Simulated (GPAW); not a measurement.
Two runs on SrLi2SnS4 (I-42m).

```xyz
8
Lattice="-3.3295 3.3295 3.9590 3.3295 -3.3295 3.9590 3.3295 3.3295 -3.9590" Properties=species:S:1:pos:R:3 pbc="T T T"
Li    3.3295    0.0000    1.9795
Li    0.0000    3.3295    1.9795
Sr    0.0000    0.0000    3.9590
Sn    0.0000    0.0000    0.0000
S     1.3757    1.3757   -1.3567
S    -1.9538    1.9538    5.3157
S     1.9538    1.9538    2.6023
S     1.9538   -1.9538    5.3157
```

The cell and positions come from the Crystallography Open Database and are kept as given unless a step says otherwise.

The first (GPAW, G0W0 on PBE, PAW, 2×2×2 mesh, 185 bands, screening to 60 eV, Godby-Needs plasmon pole) moved the gap on the mesh from 2.68 eV to 4.12 eV.

Q: What gap does the second give (GPAW, G0W0 on PBE, extrapolated in the cutoff, PAW, 2×2×2 mesh, screening to 100 eV, Godby-Needs plasmon pole)?

4.22 eV, that is +0.10 eV from the first. 

These stock PAW sets were not made for GW.

In the G0W0, extrapolated in the cutoff run levels were corrected at 2 k points alone, so a gap called «on the mesh» is the least over those, and an edge elsewhere would be missed.

Measured cost of this study's runs, whether or not they are used above (GPAW, PBE, SrLi2SnS4, 8 atoms, cutoff 600 eV), all on 4 MPI ranks of Arm Neoverse V2, shared host:

| run | k-mesh | bands | screening cutoff | frequencies | wall time |
| --- | --- | --- | --- | --- | --- |
| SCF | 6×6×6 | – | – | – | 75 s |
| states at fixed density | 2×2×2 | 408 | – | – | 2.9 min |
| G0W0 | 2×2×2 | 185 | 60 eV | plasmon pole | 30 s |
| G0W0 | 2×2×2 | – | 100 eV | plasmon pole | 3.1 min |

Each time is that of one step. Some steps read the files of earlier runs, which need not all be listed here.

[Paths, hosts, dates, memory and timing lines, banners, echoed tables and standing remarks are left out of the program output.]

[Logs are printed without paths, hosts, clocks, repeated set-up lines and the standing remarks that a program may print on its own settings, such as how far it seeks lower states.]

[Runs of the session that timed out or met a known fault of the program may be left out.]

[Hosts, paths, dates, database ids (printed as entryN), source tags and the programs' standing remarks are cut or masked in the printed files.]
